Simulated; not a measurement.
**Computing U for Eu and Ni in EuNiGe3**

Aim: a Hubbard U for Eu and Ni in EuNiGe3 from linear response.

Calculated with an electronic-structure code; functionals named at each step; plane waves, U on orthogonalised atomic orbitals unless named otherwise, collinear spin, no spin–orbit coupling.

## Step 1: Starting point

Symmetry: I4mm, No. 107, tetragonal system. The conventional cell has a = 4.332 Å, b = 4.332 Å, c = 9.813 Å, α = 90.00°, β = 90.00°, γ = 90.00°. Eu has 12 Ge at 3.17 to 3.30 Å and 5 Ni at 3.38 to 3.42 Å nearest. Nearest to Ni lie 5 Ge at 2.33 to 2.37 Å and 5 Eu at 3.38 to 3.42 Å. Nearest to Ge lie 2 Ni at 2.37 Å and 6 Ge at 2.70 to 3.06 Å and 4 Eu at 3.24 to 3.30 Å. Ge has 1 Ni at 2.33 Å and 4 Ge at 2.70 Å and 4 Eu at 3.17 Å nearest. Farther neighbours are not listed.

As a file:

```cif
data_structure
_symmetry_space_group_name_H-M 'P 1'
_symmetry_Int_Tables_number 1
_cell_length_a 5.7840
_cell_length_b 5.7840
_cell_length_c 5.7840
_cell_angle_alpha 136.021
_cell_angle_beta 136.021
_cell_angle_gamma 63.949
_cell_volume 92.06
loop_
_atom_site_label
_atom_site_type_symbol
_atom_site_fract_x
_atom_site_fract_y
_atom_site_fract_z
_atom_site_occupancy
Eu1 Eu 0.00163 0.00163 0.00000 1
Ni2 Ni 0.34594 0.34594 0.00000 1
Ge3 Ge 0.24737 0.74737 0.50000 1
Ge4 Ge 0.74737 0.24737 0.50000 1
Ge5 Ge 0.58318 0.58318 0.00000 1
```

The cell comes from a database of computed structures, and need not be the one that the compound takes in experiment.

## Step 2: The magnetic state

The response depends on the magnetic state, so a state is chosen first, with a typed U.

2 starts were run under PBE with U = 6.12 eV on Eu f, ortho-atomic projectors; the lowest per atom is taken, and its run is shown. Energies are taken at zero occupation width.

input.yaml reads:

```yaml
crystal:
  lattice:
    - [-4.33152316, 4.33152316, 9.81295974]
    - [0.0, 0.0, 9.81295974]
    - [0.0, 4.33152316, 0.0]
  atoms:
    - { symbol: Eu, position: [0.0, 0.00163299, 0.0], spin: 7.0 }
    - { symbol: Eu, position: [0.5, 0.00163299, 0.0], spin: -7.0 }
    - { symbol: Ni, position: [0.0, 0.34593768, 0.0], spin: -1.0 }
    - { symbol: Ni, position: [0.5, 0.34593768, 0.0], spin: 1.0 }
    - { symbol: Ge, position: [0.5, 0.74737291, 0.5] }
    - { symbol: Ge, position: [0.0, 0.74737291, 0.5] }
    - { symbol: Ge, position: [0.0, 0.24737291, 0.5] }
    - { symbol: Ge, position: [0.5, 0.24737291, 0.5] }
    - { symbol: Ge, position: [0.0, 0.58318451, 0.0] }
    - { symbol: Ge, position: [0.5, 0.58318451, 0.0] }
magnetization:
  spin_polarized: true
kpoints:
  mp_grid: { grid: [10, 10, 10] }
hamiltonian:
  xc: pbe
  hubbard:
    sites: [{ species: Eu, l: f, u_eff: 6.12 }]
    projectors: ortho-atomic
scf:
  occupations: { method: fermi_dirac, width: 0.1 }
output:
  eigenvalues: true
  write_density: true
  write_potential: true
  elf: true
  volumetric_format: npy
```

On the command line:

```sh
dft run input.yaml --threads 4 --pin off --max-ram 8192MiB --backend cpu --events-out ev --progress --plain --runs-dir out
```

Numbers of over 12 decimals in the logs are rounded to 6 here.

The log of the run:

```text
Engine: dft, x86_64-unknown-linux-gnu
Pseudopotentials: kind: paw
Pseudopotential: Eu, paw, valence charge 17, recommended cutoff 420 eV (normal), Eu.paw
Pseudopotential: Ni, paw, valence charge 18, recommended cutoff 420 eV (normal), Ni.paw
Pseudopotential: Ge, paw, valence charge 14, recommended cutoff 420 eV (normal), Ge.paw
Functional definition: PBE
  parameter kappa = 0.804
  parameter beta = 0.066725
  exchange = pbe_x(kappa = kappa, mu = beta*pi^2/3)
  correlation = pbe_c(beta = beta)
Crystal: 10 atoms, lattice volume = 184.112 Å³
Basis set: ecut = 420 eV, 3569 PW (Γ)
Bands: 102, of which v1, the nominal top of the filled ones, is band 77 counted from 1 (76 counted from 0)
Symmetry: 8 space group operations
Space group: P4mm (ITA 99), of the structure as read, at distance tolerance 5.7e-5 Å
Magnetic group: BNS 99.170 (UNI 830), of the structure as read, at distance tolerance 5.7e-5 Å
k-points: 126 of 1000 (time reversal used)
Non-local potential: Eu, projectors of the file, l = 0: 3, l = 1: 2, l = 2: 2, l = 3: 3
Non-local potential: Ni, projectors of the file, l = 0: 3, l = 1: 2, l = 2: 3, l = 3: 1
Non-local potential: Ge, projectors of the file, l = 0: 2, l = 1: 2, l = 2: 3, l = 3: 1
PAW form: soft (Blöchl's): semilocal exchange-correlation on the pseudo side does not see the compensation charge
PAW one-centre angular grid: Eu, 590 points (default); XC on 64 Gauss nodes
PAW one-centre angular grid: Ni, 590 points (default); XC on 64 Gauss nodes
PAW one-centre angular grid: Ge, 590 points (default); XC on 64 Gauss nodes
[...]
Spin contamination: 7.0241 ħ² per cell (⟨S²⟩ above its minimum at these occupations)
Per-site moments (μB) at R_I (Å): [(6.893065, 1.305839), (-6.893066, 1.305839), (-0.000834196, 0.960339), (0.000834404, 0.960339), (-0.00497725, 0.978419), (0.00497732, 0.978419), (-0.00497725, 0.978419), (0.00497732, 0.978419), (0.00415428, 0.960339), (-0.00415406, 0.960339)]
Free energy (F): -54986.727638 eV
Harris-Foulkes:  -54986.727638 eV  (|F-HF|=1.41e-8)
Internal energy: -54986.614008 eV  (E = F + TS)
E sigma→0 (E₀):  -54986.670823 eV
Entropy (-TS):   -0.113631 eV (-11.363 meV/atom)
Fermi energy:    13.243183 eV
--- Per-component energies (eV) ---
  E_band       = -1197.766243
  E_kinetic    = 1947.220944
  E_local      = -25178.775023  (includes V_loc(G=0)·N_el)
  E_nonlocal   = 4733.653959
  E_hartree    = 10867.432309
  E_xc         = -984.095164
  E_vxc        = -1021.091562  (∫ρ·V_xc dr)
  E_hubbard    = 0.538075  (on-site DFT+U / exact-exchange correction)
  E_vhub       = -41.375926  (the Hubbard potential's part of the band-sum identity)
  E_paw        = -28156.048628  (= ΣΔE_a)
  E_vpaw       = -3372.265947  (= ΣTr[D̂ρ^β])
  E_aug_tail   = 0.002903  (compensation charges beyond the density's cutoff)
  E_ewald      = -18216.543382
  E_smearing   = -0.113631  (= −TS)
  E_closure    = 0.000000  (closes the sum)
  Σ components = -54986.727638   (vs F -54986.727638, Δ=0.00e0)
--- Band table (eV; the first three rows and the last of 252) ---
  k-point 0 ↑: bands = [... 73 lower, 11.7853, 12.9361, 13.5638, 13.6850, 13.6850, 14.5559, 14.6385, 14.9205, ... 21 higher]
  k-point 1 ↑: bands = [... 73 lower, 12.0748, 12.7389, 12.8455, 13.5171, 13.9266, 14.3634, 14.5148, 14.7584, ... 21 higher]
  k-point 2 ↑: bands = [... 73 lower, 12.0018, 12.8102, 12.8889, 13.2310, 13.3779, 13.3848, 14.7678, 14.9236, ... 21 higher]
  k-point 125 ↓: bands = [... 73 lower, 11.5996, 11.5996, 11.7347, 11.7510, 14.3046, 14.5772, 16.3390, 16.3390, ... 21 higher]
Occupation matrices written to <dir>
[key lines of the parts left out:]
SCF converged after 23 iterations (12 of them in the search for the orbital order of the open f shells)
Magnetization: -0.0000 μB (77.0000 up, 77.0000 down)
```

Wall time 8.5 min (4 threads of Intel Xeon at 2.70GHz, shared host); peak memory 4.4 GiB.

| start | atoms | final state | energy (meV an atom) |
| --- | --- | --- | --- |
| parallel ++ | 5 | ferromagnetic | 0.3 |
| compensated q=(1/2,1/2,1/2) +−−+ | 10 | antiferromagnetic | 0.0 |

Spin moment in the sphere by atom:

| atom | spin moment in the sphere (μB) |
| --- | --- |
| Eu1 | 6.89 |
| Eu2 | -6.89 |
| Ni3 | 0.00 |
| Ni4 | 0.00 |
| Ge5 | 0.00 |
| Ge6 | 0.00 |
| Ge7 | 0.00 |
| Ge8 | 0.00 |
| Ge9 | 0.00 |
| Ge10 | 0.00 |

Spin density of the compensated q=(1/2,1/2,1/2) +−−+ start:

Spin density in the ab plane at fractional z = 0.000, with atoms of Eu and Ni and Ge within 0.2 Å of it.

Values in units of 1e0 e/Å³, 13 rows by 16 columns, each cell a mean:
```
 7.9  2.4  0.1  0.0  0.0  0.0  0.0 -0.9 -7.9 -2.4 -0.1  0.0  0.0  0.0  0.0  0.9
 0.4  1.2  0.2  0.0  0.0  0.0  0.0  0.0 -0.4 -1.2 -0.2  0.0  0.0  0.0  0.0  0.0
 0.0  0.1  0.1  0.0  0.0  0.0  0.0  0.0  0.0 -0.1 -0.1  0.0  0.0  0.0  0.0  0.0
 0.0  0.0  0.0  0.0  0.0  0.0  0.0  0.0  0.0  0.0  0.0  0.0  0.0  0.0  0.0  0.0
 0.0  0.0  0.0  0.0  0.0  0.0  0.0  0.0  0.0  0.0  0.0  0.0  0.0  0.0  0.0  0.0
 0.0  0.0  0.0  0.0  0.0  0.0  0.0  0.0  0.0  0.0  0.0  0.0  0.0  0.0  0.0  0.0
 0.0  0.0  0.0  0.0  0.0  0.0  0.0  0.0  0.0  0.0  0.0  0.0  0.0  0.0  0.0  0.0
 0.0  0.0  0.0  0.0  0.0  0.0  0.0  0.0  0.0  0.0  0.0  0.0  0.0  0.0  0.0  0.0
 0.0  0.0  0.0  0.0  0.0  0.0  0.0  0.0  0.0  0.0  0.0  0.0  0.0  0.0  0.0  0.0
 0.0  0.0  0.0  0.0  0.0  0.0  0.0  0.0  0.0  0.0  0.0  0.0  0.0  0.0  0.0  0.0
 0.0  0.0  0.0  0.0  0.0 -0.1 -0.2  0.0  0.0  0.0  0.0  0.0  0.0  0.1  0.2  0.0
 0.1  0.0  0.0  0.0  0.0 -0.1 -1.4 -2.0 -0.1  0.0  0.0  0.0  0.0  0.1  1.4  2.0
 5.6  0.2  0.0  0.0  0.0  0.0 -0.5 -8.3 -5.6 -0.2  0.0  0.0  0.0  0.0  0.5  8.3
```
Columns run along a (11.6 Å), rows up along b (9.8 Å). Atoms in or near the plane, at fractional coordinates: Eu at (0.00, 0.00), Eu at (0.50, 0.00), Ni at (0.00, 0.35), Ni at (0.50, 0.35), Ge at (0.00, 0.58), Ge at (0.50, 0.58).

## Step 3: PBE

A run without U, to see what the plain functional makes of this start.

input.yaml reads:

```yaml
crystal:
  lattice:
    - [-4.33152316, 4.33152316, 9.81295974]
    - [0.0, 0.0, 9.81295974]
    - [0.0, 4.33152316, 0.0]
  atoms:
    - { symbol: Eu, position: [0.0, 0.00163299, 0.0], spin: 7.6 }
    - { symbol: Eu, position: [0.5, 0.00163299, 0.0], spin: -7.6 }
    - { symbol: Ni, position: [0.0, 0.34593768, 0.0] }
    - { symbol: Ni, position: [0.5, 0.34593768, 0.0] }
    - { symbol: Ge, position: [0.5, 0.74737291, 0.5] }
    - { symbol: Ge, position: [0.0, 0.74737291, 0.5] }
    - { symbol: Ge, position: [0.0, 0.24737291, 0.5] }
    - { symbol: Ge, position: [0.5, 0.24737291, 0.5] }
    - { symbol: Ge, position: [0.0, 0.58318451, 0.0] }
    - { symbol: Ge, position: [0.5, 0.58318451, 0.0] }
magnetization:
  spin_polarized: true
kpoints:
  mp_grid: { grid: [10, 10, 10] }
hamiltonian:
  xc: pbe
scf:
  occupations: { method: fermi_dirac, width: 0.1 }
output:
  eigenvalues: true
```

The log of the run:

```text
Warning: where an SCF of this run starts from atoms to list the orders of its open shells, Eu (site 0, from 0) starts with 6.32 μB on its 4f shell and 0.68 μB on its 5d shell, in the place of the 7.60 μB that the deck gives it: its open shells can hold no more by Hund's first rule. To start from spheres of the given moment, type scf.initial_density.shell_occupations: []
[...]
basis.fft_grid_basis auto: the FFT boxes are laid along the combinations [[1, -1, -1], [0, 1, 0], [0, 0, 1]] of the cell's own vectors, 4.332, 9.813 and 4.332 Å long. The dense box has 30×72×30 points. Along the cell's own vectors, as sized, it would have 80×72×30, 2.67 times as many. basis.fft_grid_basis: typed keeps the cell's own vectors: state it where this run's energies or levels are differenced outside the engine with another run's, or held beside a run that keeps those vectors.
[...]
Crystal: 10 atoms, lattice volume = 184.112 Å³
Basis set: ecut = 420 eV, 3569 PW (Γ), FFT grids on a1−a2−a3, a2, a3
Bands: 102, of which v1, the nominal top of the filled ones, is band 77 counted from 1 (76 counted from 0)
Symmetry: 8 space group operations
[...]
k-points: 126 of 1000 (time reversal used)
[...]
Starting moments: Σ|m| = 15.2 μB on 2 of 10 sites
[...]
SCF iter  17: F=-54987.784639 eV  HF=-54987.784639 eV  |F-HF|=1.00e-8  |Δ(HF+E_count)|=  4.95e-10  Δρ=1.52e-6 (↑1.52e-6 ↓1.52e-6)  dr2=9.49e-9  dr2_m=1.68e-9  M=0.000 μB ∫|m|=13.890 μB  ethr=1.80e-11  ⟨swp⟩=9.0  Hψ=49759  notcnv=0
SCF 1 converged in 17 iterations: F = -54987.784639 eV  dr2 = 9.49e-9
[...]
SCF converged after 17 iterations
Magnetization: 0.0000 μB (77.0000 up, 77.0000 down)
Absolute magnetization: 13.9040 μB (∫|ρ↑−ρ↓|, with the PAW one-centre terms)
[...]
Per-site moments (μB) at R_I (Å): [(6.675255, 1.305839), (-6.675255, 1.305839), (-0.0073382, 0.960339), (0.0073382, 0.960339), (-0.00613814, 0.978419), (0.00613814, 0.978419), (-0.00613814, 0.978419), (0.00613814, 0.978419), (0.00442177, 0.960339), (-0.00442177, 0.960339)]
Free energy (F): -54987.784639 eV
[...]
Internal energy: -54987.578667 eV  (E = F + TS)
E sigma→0 (E₀):  -54987.681653 eV
Entropy (-TS):   -0.205972 eV (-20.597 meV/atom)
Fermi energy:    13.411761 eV
[...]
--- Band table (eV; the first three rows and the last of 252) ---
  k-point 0 ↑: bands = [... 73 lower, 12.9594, 13.0094, 13.5583, 13.7765, 13.7765, 14.5695, 14.6527, 14.8255, ... 21 higher]
  k-point 1 ↑: bands = [... 73 lower, 12.9537, 13.1131, 13.1273, 13.5639, 13.9242, 14.3638, 14.5587, 14.7222, ... 21 higher]
  k-point 2 ↑: bands = [... 73 lower, 12.9503, 13.0862, 13.1528, 13.3366, 13.4644, 13.5286, 14.6695, 14.8901, ... 21 higher]
  k-point 125 ↓: bands = [... 73 lower, 12.9283, 12.9283, 12.9453, 12.9685, 14.2617, 14.5771, 16.1112, 16.1112, ... 21 higher]
```

It took 2.4 min on 4 threads; peak memory 2.7 GiB.

Read from the output:

* magnetization: 0 μB
* final state: antiferromagnetic
* largest moment: 6.675 μB

## Step 4: PBE, one cell

The cheapest recipe shifts the site in the one cell.

input.yaml, as its differences from that of step 3:

```diff
@@ -19,5 +19,10 @@
 kpoints:
-  mp_grid: { grid: [10, 10, 10] }
+  mp_grid: { grid: [9, 9, 9] }
 hamiltonian:
   xc: pbe
+  hubbard:
+    sites:
+      - { species: Eu, l: f, u_eff: linear-response }
+      - { species: Ni, l: d, u_eff: linear-response }
+    projectors: ortho-atomic
 scf:
```

The log of the run:

```text
[...]
davidson cushion auto → off  (block headroom 25 ≥ Hubbard manifold empty extent 10; pin scf.eigensolver.cushion to override)
LR-U cycle 1: input U_eff = [0.000, 0.000, 0.000, 0.000] eV
Crystal: 10 atoms, lattice volume = 184.112 Å³
Basis set: ecut = 420 eV, 3569 PW (Γ), FFT grids on a1−a2−a3, a2, a3
Bands: 102, of which v1, the nominal top of the filled ones, is band 77 counted from 1 (76 counted from 0)
Symmetry: 8 space group operations
[...]
k-points: 75 of 729 (time reversal used)
[...]
Starting moments: Σ|m| = 15.2 μB on 2 of 10 sites
[...]
SCF iter  15: F=—  HF=-54987.780498 eV  |F-HF|=—  |Δ(HF+E_count)|=   1.36e-3  Δρ=1.79e-4 (↑1.79e-4 ↓1.79e-4)  dr2=9.37e-5  dr2_m=3.04e-5  M=0.000 μB ∫|m|=13.884 μB  β_m=0.30  ethr=3.18e-8  ⟨swp⟩=3.1  Hψ=15685  notcnv=0
[...]
spin-set hold released at iteration 15 (settled: charge residual and site-moment steps within their bounds): the magnetisation degrees of freedom join the quasi-Newton model from the next iteration; the mixer history was flushed
SCF iter  16: F=—  HF=-54987.781196 eV  |F-HF|=—  |Δ(HF+E_count)|=   6.98e-4  Δρ=1.94e-4 (↑1.94e-4 ↓1.94e-4)  dr2=1.83e-4  dr2_m=2.41e-5  M=0.000 μB ∫|m|=13.892 μB  β_m=0.65  ethr=3.18e-8  ⟨swp⟩=4.0  Hψ=15369  notcnv=0
[...]
SCF iter  27: F=-54987.781894 eV  HF=-54987.781894 eV  |F-HF|=5.82e-11  |Δ(HF+E_count)|=  2.91e-11  Δρ=3.04e-8 (↑3.04e-8 ↓3.04e-8)  dr2=1.83e-12  dr2_m=9.88e-13  M=0.000 μB ∫|m|=13.888 μB  ethr=3.66e-12 (applied; sched 1.00e-12)  ⟨swp⟩=2.0  Hψ=13531  notcnv=0
SCF 1 converged in 27 iterations: F = -54987.781894 eV  dr2 = 1.83e-12
[...]
the translation (0.5, 0, 0) carries every atom to within crystal.symmetry.tolerance of an atom of its element with the starting moment reversed, but both spin channels are solved: the Hamiltonian holds a term that the translation does not carry onto itself
[...]
SCF 2 converged in 15 iterations: F = -54987.697581 eV  dr2 = 9.22e-12
[...]
SCF 3 converged in 18 iterations: F = -54987.866225 eV  dr2 = 3.66e-12
[...]
eigensolver tolerance schedule calibrated: the retry pair's looser diagonalisation under-reported the residual by θ = 0.17 (0.11/decade); ethr = c·dr2/N_el runs at the constant in force after the calibration composes with the one it found (an armed cap, an earlier calibration), c = 8.8e-2
[...]
SCF 4 converged in 18 iterations: F = -54987.670156 eV  dr2 = 4.81e-12
[...]
SCF 5 converged in 16 iterations: F = -54987.893644 eV  dr2 = 5.64e-12
LR-U cycle 1: largest |computed − input| of the U and V asked for = 9.5092 eV
LR-U result after 1 cycle(s), on one cell, whose images are shifted too, at d_alpha = 0.0125 eV:
  orbit [0]: n₀ = 6.7458, χ₀ = -0.8783 eV⁻¹, χ = -0.1191 eV⁻¹, U = 7.231 eV, projected Ū = 7.231 eV over the magnetic orbit of site 0 (written back: yes)
[...]
Projection onto the magnetic group — largest deviation of an averaged readout from the mean over its partners: max |U − Ū| = 0.0e0 eV
Signs of the perturbation — the screened responses to the two lie 0.08 % off their mean on orbit [0]
[...]
spin-set hold released at iteration 11 (site moments contracting): the magnetisation degrees of freedom join the quasi-Newton model from the next iteration; the mixer history was flushed
[...]
SCF 6 converged in 19 iterations: F = -54978.825418 eV  dr2 = 5.56e-8
[...]
SCF converged after 19 iterations
Magnetization: 0.0000 μB (77.0000 up, 77.0000 down)
Absolute magnetization: 14.3432 μB (∫|ρ↑−ρ↓|, with the PAW one-centre terms)
[...]
Per-site moments (μB) at R_I (Å): [(6.909246, 1.305839), (-6.909246, 1.305839), (-0.000545524, 0.960339), (0.000545524, 0.960339), (-0.00430381, 0.978419), (0.00430381, 0.978419), (-0.00430381, 0.978419), (0.00430381, 0.978419), (0.00261967, 0.960339), (-0.00261967, 0.960339)]
Free energy (F): -54978.825418 eV
[...]
Internal energy: -54978.720667 eV  (E = F + TS)
E sigma→0 (E₀):  -54978.773043 eV
Entropy (-TS):   -0.104751 eV (-10.475 meV/atom)
Fermi energy:    13.056914 eV
[...]
--- Band table (eV; the first three rows and the last of 150) ---
  k-point 0 ↑: bands = [... 73 lower, 11.0910, 12.8374, 13.2854, 13.7106, 13.7106, 14.3941, 14.4983, 14.8679, ... 21 higher]
  k-point 1 ↑: bands = [... 73 lower, 11.7392, 12.4826, 12.5776, 13.5635, 13.6825, 14.1663, 14.3206, 14.8357, ... 21 higher]
  k-point 2 ↑: bands = [... 73 lower, 11.4876, 12.2847, 12.4668, 13.0050, 13.3741, 13.5284, 14.7197, 14.7392, ... 21 higher]
  k-point 74 ↓: bands = [... 73 lower, 11.4896, 11.9478, 13.6402, 13.9759, 14.0621, 14.0645, 14.1760, 14.1760, ... 21 higher]
Occupation matrices written to <dir>
```

It took 13 min on 4 threads; peak memory 2.9 GiB.

Site by site:

| site | electrons | χ₀ (1/eV) | χ (1/eV) | U (eV) |
| --- | --- | --- | --- | --- |
| Eu1 | 6.746 | -0.8783 | -0.1191 | 7.23 |
| Eu2 | 6.746 | -0.8783 | -0.1191 | 7.23 |
| Ni3 | 8.940 | -0.4590 | -0.08532 | 9.51 |
| Ni4 | 8.940 | -0.4590 | -0.08532 | 9.51 |

For Eu1 the on-site elements alone give 1/χ₀ − 1/χ = 7.26 eV, the inverses of the full matrices 7.13 eV, and the program reports 7.23 eV, after an interpolation towards a dense mesh that it makes on unshifted meshes and on single cells of several shells. The state, moments and gap printed next belong to the closing SCF at this U.

This step gave:

```yaml
magnetization: 0 μB
final_state: antiferromagnetic
largest_moment: 6.909 μB
```

U on Eu is 7.23 eV. All images of the site are shifted together here, so the value is not converged.

[end of part 1 of 2]

[Logs and program files are shortened in this print: banners, set-up blocks, solver, clock and traceback lines can be left out without a mark of their own.]

[Logs are printed without paths, hosts, clocks, repeated set-up lines and the standing remarks that a program may print on its own settings, such as how far it seeks lower states.]

[Hosts, paths, dates, database ids (printed as entryN), source tags and the programs' standing remarks are cut or masked in the printed files.]

[Where a cell is said to come from a database of computed structures, the database is the Materials Project.]
